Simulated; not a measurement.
# SiC (F-43m): V_Si, q = +2, part 2 of 2

One charge state (+2) of a vacancy in SiC (F-43m), run in a cell of 54 host atoms with 1 Si taken out.

Plane-wave PAW DFT, r2SCAN; relaxation and single points of a defect supercell at fixed charge in a uniform background.

So far: The structure; Geometry, r2SCAN.

## (3) Single point on the relaxed structure

Level of this step: plane-wave PAW DFT, r2SCAN; single point of a charged defect supercell on the structure relaxed with r2SCAN; PAW set soft_1.

This run also reports how far each state near the gap is spread, and the spin density at the nuclei.

qp2_M2.point/input.yaml

```yaml
crystal:
  checkpoint: "../qp2_M2.relax.run"
  host: checkpoint
total_charge: 2
basis:
  ecutwfc: 500
  xc_grid: 2
hamiltonian:
  xc: r2scan
  pseudopotentials: { kind: paw, paw: { folder: soft_1 } }
kpoints:
  mp_grid: { grid: [2, 2, 2], shift: [0.5, 0.5, 0.5] }
magnetization:
  spin_polarized: true
  initial_magnetization: 2
  spin_locking: { lock_magnetization: hard }
scf:
  occupations: { method: fixed }
  max_iter: 80
output:
  forces: true
  eigenvalues: true
  charged_corrections:
    epsilon: 7.06
    static_epsilon: 10.43
    defect_position: [0.333333, 0.666667, 0.666667]
  eigenstates: { localisation: true }
  populations: true
  efg: {}
checkpoint:
  read: "../qp2_M2.relax.run"
  write: "../qp2_M2.point.run"
  compress: false
  write_wavefunctions: false
  write_every: 100000
```

Launch:

```bash
$ dft run input.yaml --threads 8 --pin off --max-ram 15073MiB --backend cpu --events-out ev --progress --plain --runs-dir out
```

Numbers of over 12 decimals in the logs are rounded to 6 here.

The program printed:

```text
[...]
crystal.checkpoint: the structure is that of <dir>, a `relax` run, at its step 6: its result, under r2scan at a charge of 2 e; 53 atoms read, 0 with a starting moment; crystal.structure_sha256 for this input is
[...]
Crystal: 53 atoms, lattice volume = 509.401 Å³
Basis set: ecut = 500 eV, 12939 PW (Γ), exchange–correlation on 144×144×144 points (8 copies of the dense FFT grid, shifted against one another)
Bands: 159, of which v1, the nominal top of the filled ones, is band 105 counted from 1 (104 counted from 0)
Symmetry: 1 space group operations
[...]
k-points: 4 of 8 (time reversal used)
[...]
Stability of the state it starts from, as read at its close in the collinear treatment: not read, because the mixer in use, unlike msr1, does not test its closes by its own steps (another_mixer); its run was given moments
Starting moments: Σ|m| = 2 μB on 53 of 53 sites; this step starts from the density that it was given
[...]
SCF iter   1: F=—  HF=-23435.765005 eV  |F-HF|=—  |Δ(HF+E_count)|=         —  Δρ=6.24e-7 (↑6.24e-7 ↓5.96e-7)  dr2=5.07e-9  dr2_τ=4.39e-11  dr2_m=1.90e-10  M=2.000 μB ∫|m|=2.916 μB  β_m=1.20  ethr=7.64e-12  ⟨swp⟩=3.5  Hψ=2984  notcnv=0
[...]
SCF iter   2: F=-23435.765005 eV  HF=-23435.765005 eV  |F-HF|=2.46e-9  |Δ(HF+E_count)|=   2.42e-9  Δρ=4.62e-7 (↑4.62e-7 ↓4.46e-7)  dr2=2.70e-9  dr2_τ=2.34e-11  dr2_m=9.36e-11  M=2.000 μB ∫|m|=2.916 μB  ethr=2.41e-12  ⟨swp⟩=2.4  Hψ=2147  notcnv=0
SCF 1 converged in 2 iterations: F = -23435.765005 eV  dr2 = 2.70e-9
[...]
this state was not tested for a lower state beside it, because the mixer in use, unlike msr1, does not test its closes by its own steps (another_mixer; see scf.mixing.algorithm and scf.lower_state_search)
SCF converged after 2 iterations
Magnetization: 2.0000 μB (106.0000 up, 104.0000 down)
Absolute magnetization: 2.9237 μB (∫|ρ↑−ρ↓|, with the PAW one-centre terms)
[...]
Per-site moments (μB) at R_I (Å): [(0.00209617, 0.752128), (0.025789, 0.752128), (0.002182, 0.752231), [... 50 left out ...]
Free energy (F): -23435.765005 eV
[...]
Internal energy: -23435.765005 eV  (E = F + TS)
E sigma→0 (E₀):  -23435.765005 eV
Fermi energy:    10.023455 (↑ 10.141635, ↓ 9.905275) eV
[...]
--- Forces (eV/Å), atoms counted from 1 ---
  atom   1  Si     0.00984837    -0.00933693    -0.00418426
  atom   2  C     -0.01453226     0.00743714     0.00242000
  [... 10 atoms left out ...]
  atom  13  Si     0.00483140    -0.00307806     0.00431561
  [... 3 atoms left out ...]
  atom  17  Si     0.01145978    -0.00646498     0.00084356
  atom  18  C     -0.00584885     0.00780121     0.00194289
  [... 2 atoms left out ...]
  atom  21  Si     0.00657424    -0.00507552     0.00049101
  [... 8 atoms left out ...]
  atom  30  C     -0.00103880     0.00164154    -0.00309402
  atom  31  Si     0.00258872    -0.00739137    -0.00190920
  [... 1 atom left out ...]
  atom  33  Si     0.00352082    -0.00520190    -0.00583837
  atom  34  C     -0.00681976     0.00054350     0.00495136
  atom  35  C     -0.00540244     0.00502934     0.00311623
  [... 14 atoms left out ...]
  atom  50  Si     0.00407986     0.00008994    -0.00321742
  [... 3 atoms left out ...]
  max |Σ_I F_I| component: 5.72e-3 eV/Å
--- PAW observables at the nuclei: V_zz in 10²¹ V/m², potentials from the cell's mean, atoms counted from 1 ---
  [... 24 lines on atoms farther from the defect left out ...]
  atom  13  Si V_zz =    +1.472490   η = 0.2572   by run symmetry: allowed
            electrostatic potential = -1362.916195 V   contact ρ = 12850.503376 e/Å³   contact ρ_s (e/Å³): all electrons -0.185617, valence -0.174972
  [... 6 lines on atoms farther from the defect left out ...]
  atom  17  Si V_zz =    +1.375480   η = 0.2604   by run symmetry: allowed
[...]
atom  18  C  V_zz =    +6.410485   η = 0.0549   by run symmetry: allowed
[...]
atom  21  Si V_zz =    +1.397455   η = 0.2950   by run symmetry: allowed
[...]
atom  30  C  V_zz =    +6.385521   η = 0.0573   by run symmetry: allowed
[...]
atom  31  Si V_zz =    +1.307018   η = 0.3228   by run symmetry: allowed
[...]
atom  33  Si V_zz =    +1.278882   η = 0.2977   by run symmetry: allowed
[...]
atom  34  C  V_zz =    +6.370690   η = 0.0515   by run symmetry: allowed
[...]
atom  35  C  V_zz =    +5.879162   η = 0.0091   by run symmetry: allowed
[...]
atom  50  Si V_zz =    +1.402378   η = 0.2690   by run symmetry: allowed
[...]
--- Charged-cell corrections in eV (Makov–Payne, q = +2.000 e, ε = 7.060 of the electrons, 10.430 with the ions) ---
[...]
E_corr1          = +1.475243  (monopole, q²α_M/2εL)
  F Makov-Payne    = n/a  (the rows are of the electrons' constant alone; dft place-levels tells what screens the charge)
[...]
--- Band table (eV; the first three rows and the last of 8) ---
[...]
[... further k-points left out ...]
--- Löwdin populations: 53 sites ---
  site symbol       q [e]    m [muB]
     0     Si      2.8561    -0.0035
     1      C      4.9900     0.0418
  [... 10 atoms left out ...]
    12     Si      2.8717    -0.0178
  [... 3 atoms left out ...]
    16     Si      2.8686    -0.0138
    17      C      4.6757     0.4887
  [... 2 atoms left out ...]
    20     Si      2.8728     0.0120
  [... 8 atoms left out ...]
    29      C      4.6760     0.4896
    30     Si      2.8733    -0.0196
  [... 1 atom left out ...]
    32     Si      2.8731     0.0108
    33      C      4.6936    -0.3530
    34      C      4.6924     0.5087
  [... 14 atoms left out ...]
    49     Si      2.8727     0.0120
  [... 3 atoms left out ...]
  spilling = 0.010436 (of n_electrons = 210.000000)
```

Elapsed: 41 s, on 8 threads of Arm Neoverse N1, shared host; peak memory 3.8 GiB.

States next to the filling edge at the first k-point, on the run's own zero (eigenstates.tsv). The participation number counts the atoms that a state is spread over, of 53; bands count from 0.

| spin | band | energy (eV) | occupation | participation | largest share on | share |
| --- | --- | --- | --- | --- | --- | --- |
| down | 98 | 9.215 | 1.00 | 31.5 | C2 | 0.07 |
| down | 99 | 9.284 | 1.00 | 35.9 | C10 | 0.05 |
| down | 100 | 9.303 | 1.00 | 37.0 | C49 | 0.04 |
| down | 101 | 9.447 | 1.00 | 35.6 | C12 | 0.05 |
| down | 102 | 9.470 | 1.00 | 36.6 | C35 | 0.05 |
| down | 103 | 9.905 | 1.00 | 34.8 | C10 | 0.05 |
| down | 104 | 9.956 | 0.00 | 35.0 | C10 | 0.05 |
| down | 105 | 10.998 | 0.00 | 7.2 | C34 | 0.29 |
| down | 106 | 11.546 | 0.00 | 6.3 | C35 | 0.33 |
| down | 107 | 11.876 | 0.00 | 4.8 | C18 | 0.32 |
| down | 108 | 13.279 | 0.00 | 48.4 | Si9 | 0.03 |
| up | 100 | 9.224 | 1.00 | 36.4 | C41 | 0.04 |
| up | 101 | 9.347 | 1.00 | 34.3 | C16 | 0.05 |
| up | 102 | 9.358 | 1.00 | 36.3 | C32 | 0.05 |
| up | 103 | 9.774 | 1.00 | 32.7 | C10 | 0.06 |
| up | 104 | 9.817 | 1.00 | 35.1 | C10 | 0.05 |
| up | 105 | 10.142 | 1.00 | 5.8 | C35 | 0.38 |
| up | 106 | 10.532 | 0.00 | 7.0 | C18 | 0.25 |
| up | 107 | 11.371 | 0.00 | 3.6 | C34 | 0.51 |
| up | 108 | 13.224 | 0.00 | 48.7 | Si9 | 0.03 |
| up | 109 | 13.277 | 0.00 | 48.1 | Si9 | 0.03 |
| up | 110 | 13.285 | 0.00 | 48.2 | Si9 | 0.03 |

Under r2SCAN at the first k-point of a 2×2×2 shifted mesh, the highest filled state is spin up, spread over 6 of 53 atoms, and the lowest empty one, 0.19 eV below it, is spin down, spread over 35 of 53 atoms.

Löwdin populations of the atoms near the centre, and their excess over far atoms of the same element, which can also hold differences between inequivalent host sites (the log counts sites from 0):

| atom | distance from the centre (Å) | electrons | excess |
| --- | --- | --- | --- |
| C34 | 1.91 | 4.694 | -0.276 |
| C35 | 1.95 | 4.692 | -0.277 |
| C18 | 1.95 | 4.676 | -0.294 |
| C30 | 1.96 | 4.676 | -0.293 |
| Si33 | 2.97 | 2.873 | 0.013 |
| Si21 | 2.98 | 2.873 | 0.013 |
| Si13 | 2.98 | 2.872 | 0.012 |
| Si31 | 2.98 | 2.873 | 0.014 |

The largest moments in the atoms' spheres: C35 0.26, C30 0.24, C18 0.24, C34 -0.16, C24 0.04, C53 0.03 μB.

Contact couplings A = (2/3) μ0 ge μB gN μN ρs / (2S h), for each element's most abundant magnetic isotope:

| atom | isotope | distance from the centre (Å) | contact spin density (e/Å³) | A (MHz) |
| --- | --- | --- | --- | --- |
| C35 | 13C | 1.95 | 0.748 | 62.3 |
| C30 | 13C | 1.96 | 0.687 | 57.2 |
| C18 | 13C | 1.95 | 0.683 | 56.9 |
| C34 | 13C | 1.91 | -0.235 | -19.5 |
| C24 | 13C | 4.61 | 0.171 | 14.2 |
| C53 | 13C | 4.60 | 0.171 | 14.2 |
| Si31 | 29Si | 2.98 | -0.206 | 13.6 |
| C41 | 13C | 4.60 | 0.154 | 12.9 |
| Si25 | 29Si | 2.98 | -0.187 | 12.3 |
| Si13 | 29Si | 2.98 | -0.186 | 12.2 |

From the caveats of place-levels on the r2SCAN run of this state at a 2×2×2 shifted mesh, each cut to its opening words:

- charge +2 (2 μB): it parts from the run at its places by a charge that spreads by about 1.9 Å along one vector (1.3 Å or more is wide), by its potential at epsilon 7.06, taken [...]
- charge +2 (2 μB): its alignment with the host at atomic sites is doubtful: the mean over the far sites moves by -0.2134 eV from their farther parts to their nearer, more than [...]
- charge +2 (2 μB): its moments are held at its close (magnetization.spin_locking), by a field of 0.093 eV a Bohr magneton, and its energy and levels are of the state that this [...]
- charge +2 (2 μB): filled levels lie above empty ones at the fixed electron count
- charge +2 (2 μB): flagged: stability check not made

## (4) Results

- charge: +2
- total moment: 2.00 μB, locked in the input
- energy over the lowest state of this charge, uncorrected: 0.19 eV
- energy gained in the first finished relaxation of this state as set up: 2.04 eV, from the randomly displaced start
- largest displacement from the ideal sites: 0.13 Å
- atoms nearest to the centre: C 1.91, C 1.95, C 1.95, C 1.96, Si 2.97, Si 2.98, Si 2.98, Si 2.98, Si 2.98, Si 2.98, Si 2.98, Si 2.98, Si 2.99, Si 2.99 Å
- highest filled state at the first k-point: spin up, spread over 6 of 53 atoms
- lowest empty state at the first k-point: 0.19 eV below it, spin down, spread over 35 of 53 atoms
- largest moment in an atom's sphere: 0.26 μB on C35; 2 others come within a tenth of that

**Reading.** At charge +2 the cell relaxes by 2.04 eV from its start (a figure that depends in part on that start) in its first finished relaxation; after the last one (r2SCAN) atoms stand up to 0.13 Å from the ideal sites; at the first k-point the highest filled state is spread over 6 of 53 atoms and the lowest empty one lies 0.19 eV below it. place-levels (r2SCAN) holds charge +2 at 0 μB (lowest) and 2 μB (0.11 eV over the lowest), and puts (+2/+1) at -0.16 eV (with band filling) above the valence top, with a gap of 1.64 eV. Another run of this charge, with another spin or start, lies 0.19 eV lower under r2SCAN at a 2×2×2 shifted mesh, a margin that sampling or further relaxation can turn. The energy fell by 2.036 eV from the randomly displaced start; against the sites as typed, C18 ends farthest off, by 0.13 Å, once the mean shift is taken out. Under r2SCAN the spin or a carrier reads as spread out; as far as it is, those hyperfine couplings shrink as the cell grows and aren't those of a centre alone. Limits: the images are only 9.0 Å apart; r2SCAN makes the gap too small and tends to spread out bound carriers.

[Logs are printed without paths, hosts, clocks, repeated set-up lines and the standing remarks that a program may print on its own settings, such as how far it seeks lower states.]

[Hosts, paths, dates, database ids (printed as entryN), source tags and the programs' standing remarks are cut or masked in the printed files.]

[A defect's name tells the site on which it was built; relaxed atoms can leave that site.]

[For some hosts the program warned that the k-mesh of the response run may be too coarse for force constants and the static dielectric constant; such warnings are not shown here.]
